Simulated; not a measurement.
**GaSe (layers cut from the bulk crystal): a many-body input that goes wrong, and its mend**

What is wrong with this input for GaSe (layers cut from the bulk crystal)?

Main program and level: unnamed code; G0W0 on PBE, plane waves, PAW.

## 1. Set-up

The cell holds 4 atoms: 2 Se and 2 Ga. Cell: a = 3.773 Å, b = 3.773 Å, c = 32.800 Å, α = 90.0°, β = 90.0°, γ = 120.0°. It derives from GaSe. Vacuum lies along c.

The structure was relaxed with PBE-D3(BJ). The runs that relaxed it are not among those shown. The default PAW set here is soft_2. Its files were made with PBE. The Coulomb interaction is cut off across the vacuum.

## 2. First try

File input.yaml:

```yaml
crystal:
  lattice:
    - [3.7727289166, 0.0, 0.0]
    - [-1.8863644583, 3.2672790834, 0.0]
    - [0.0, 0.0, 32.8]
  atoms:
    - { symbol: Se, position: [0.0, 0.0, 0.426744837] }
    - { symbol: Ga, position: [0.3333333333, 0.6666666667, 0.4627196922] }
    - { symbol: Ga, position: [0.3333333333, 0.6666666667, 0.5372802721] }
    - { symbol: Se, position: [0.0, 0.0, 0.573255163] }
  periodic: [true, true, false]
kpoints:
  mp_grid: { grid: [6, 6, 1] }
hamiltonian:
  xc: pbe
scf:
  occupations: { method: fixed }
gw:
  n_empty_bands: 4
  ecut_chi: 60
  qp_bands: [v1, c9]
  qp_kpoints: band_edges
  screening: { model: contour_deformation }
```

The run is started by

```console
> dft run input.yaml --threads 3 --pin off --max-ram 92160MiB --backend cpu --events-out ev --progress --plain --runs-dir out
```

Numbers of over 12 decimals in the logs are rounded to 6 here.

Output:

```text
Error: invalid value for `gw.qp_bands`: [v1, c9] must end among the 33 bands that are solved (gw.n_empty_bands), of which c4 is the highest
```

The job ended after 0.11 s (3 threads of AMD EPYC 7R13 (Zen 3), shared host; peak memory 0.11 GiB).

**What went wrong?**

The input was rejected at the start.

The program's message: “Error: invalid value for `gw.qp_bands`: [v1, c9] must end among the 33 bands that are solved (gw.n_empty_bands), of which c4 is the highest”

The fault: window above the summed bands. Levels can be corrected only among the bands that are solved.

## 3. A better input

Now the one-shot GW correction: screening in the RPA, then the self-energy of the levels asked for.

Changes to input.yaml since step 2:

```diff
@@ -18,5 +18,5 @@
 gw:
-  n_empty_bands: 4
-  ecut_chi: 60
-  qp_bands: [v1, c9]
+  n_empty_bands: 107
+  ecut_chi: 24.0
+  qp_bands: [v2, c2]
   qp_kpoints: band_edges
```

The run is started by

```console
> dft run input.yaml --threads 3 --pin off --max-ram 92160MiB --backend cuda --events-out ev --progress --plain --runs-dir out --devices 1 --max-vram 13GiB
```

Output:

```text
GPUs: using 1 of 1 available (devices: 1).
[...]
device memory: the entry about to start is reckoned to put 3.9 GiB on a device that reports 34.6 GiB free (of which the cap on the GPU budget leaves the run 13.0 GiB)
GPU FFT provider: cuFFT
GPU libraries: cuBLAS 13.8.2, cuFFT 12.4.0, cuSOLVER 12.3.4
Crystal: 4 atoms, lattice volume = 404.311 Å³
Basis set: ecut = 420 eV, 7921 PW (Γ)
Bands: 35, of which v1, the nominal top of the filled ones, is band 29 counted from 1 (28 counted from 0)
Symmetry: 12 space group operations
[...]
k-points: 7 of 36 (time reversal used)
[...]
GPU buffer pool allocated for 164025 grid points (all kernels)
GPU transforms: local potential and band sums: pruned to the plane-wave sphere, on 25×25×225
[...]
SCF iter   1: F=—  HF=-18506.550534 eV  |F-HF|=—  |Δ(HF+E_count)|=         —  Δρ=8.48e-4  dr2=2.64e-3  ethr=1.77e-3  ⟨swp⟩=6.4  Hψ=957  notcnv=0  defer=27
[...]
0    28     -6.2277   -18.2913     2.1402   -16.0035  0.7634    -6.3757    -6.3753  root
     0    29     -5.9248   -15.6468     1.7882   -13.5592  0.7656    -6.2259    -6.2241  root
     0    30     -3.7894   -10.1221    -2.6837   -13.9678  0.7895    -2.5996    -2.6274  root
     0    31     -2.8106    -8.8853    -3.1247   -13.1739  0.7862    -1.6170    -1.6468  root
     1    28     -6.5918   -18.0382     2.2203   -15.6237  0.7594    -6.7868    -6.7860  root
     1    29     -5.8374   -16.0128     1.8425   -13.9245  0.7663    -6.0845    -6.0833  root
     1    30     -2.7248   -10.5995    -2.8570   -14.7625  0.7776    -1.3748    -1.4188  root
     1    31     -2.4363    -7.6180    -3.2003   -11.8060  0.7804    -1.4251    -1.4487  root
[...]
6    28     -7.3554   -15.5531     2.1207   -13.1383  0.7550    -7.6515    -7.6495  root
     6    29     -7.1994   -17.1941     2.6244   -14.2444  0.7369    -7.5277    -7.5246  root
     6    30     -3.2192    -7.0505    -2.9313   -10.5905  0.7817    -2.6030    -2.6105  root
     6    31     -2.4587   -10.0659    -3.0179   -14.4081  0.7732    -1.0862    -1.1343  root
[key lines of the parts left out:]
SCF converged after 7 iterations
Free energy (F): -18506.547802 eV
Fermi energy:    -5.837426 eV
```

It took 20 s on 1 × NVIDIA H100 80GB HBM3 (shared by 6 runs) with 3 threads; peak memory 1.3 GiB.

The column dr2 measures how far the density is from self-consistency, as an energy; F and HF (Harris–Foulkes) agree once it is small.

Numbers from this step:

```
bands summed                                 : 136
plane waves in the screening matrix          : 129
q-points in the mesh                         : 36
G0W0 gap on the mesh                         : 3.383 eV
k of the valence top                         : 0, 0.1667, 0
k of the conduction bottom                   : 0, -0.5, 0
starting gap on the mesh                     : 2.048 eV
Z at the valence top                         : 0.7663
Z at the conduction bottom                   : 0.7834
least direct G0W0 gap on the computed points : 3.597 eV
```

The gap on the mesh goes from 2.05 eV to 3.38 eV, a correction of +1.34 eV, though a band edge has moved to another state.

## 4. What came out

```json
{
  "first try": "refused after 0.11 s",
  "better run": "G0W0 gap on the mesh 3.38 eV (6×6×1 mesh, 107 empty bands, screening to 24 eV)"
}
```

What this shows: The second run differs in: empty bands, screening cutoff (eV) and levels asked. Bands and cutoff are finite, so the gap is not at the basis limit. The miss can reach some tenths of an eV and take either sign; the mesh is an error of its own. Mesh or cutoff lie under what a gap needs, so these runs test behaviour and cost; their gaps are not to be quoted. The mesh in the plane is coarse for a sheet; gap and any exciton binding can still move on denser ones. The many-body steps are scalar-relativistic: spin-orbit coupling is not in them.

[Paths, hosts, dates, memory and timing lines, banners, echoed tables and standing remarks are left out of the program output.]

[Logs are printed without paths, hosts, clocks, repeated set-up lines and the standing remarks that a program may print on its own settings, such as how far it seeks lower states.]

[Runs of the session that timed out or met a known fault of the program may be left out.]

[Cells called generated may have been cut or substituted from an entry of the Crystallography Open Database or the Materials Project.]

[Hosts, paths, dates, database ids (printed as entryN), source tags and the programs' standing remarks are cut or masked in the printed files.]
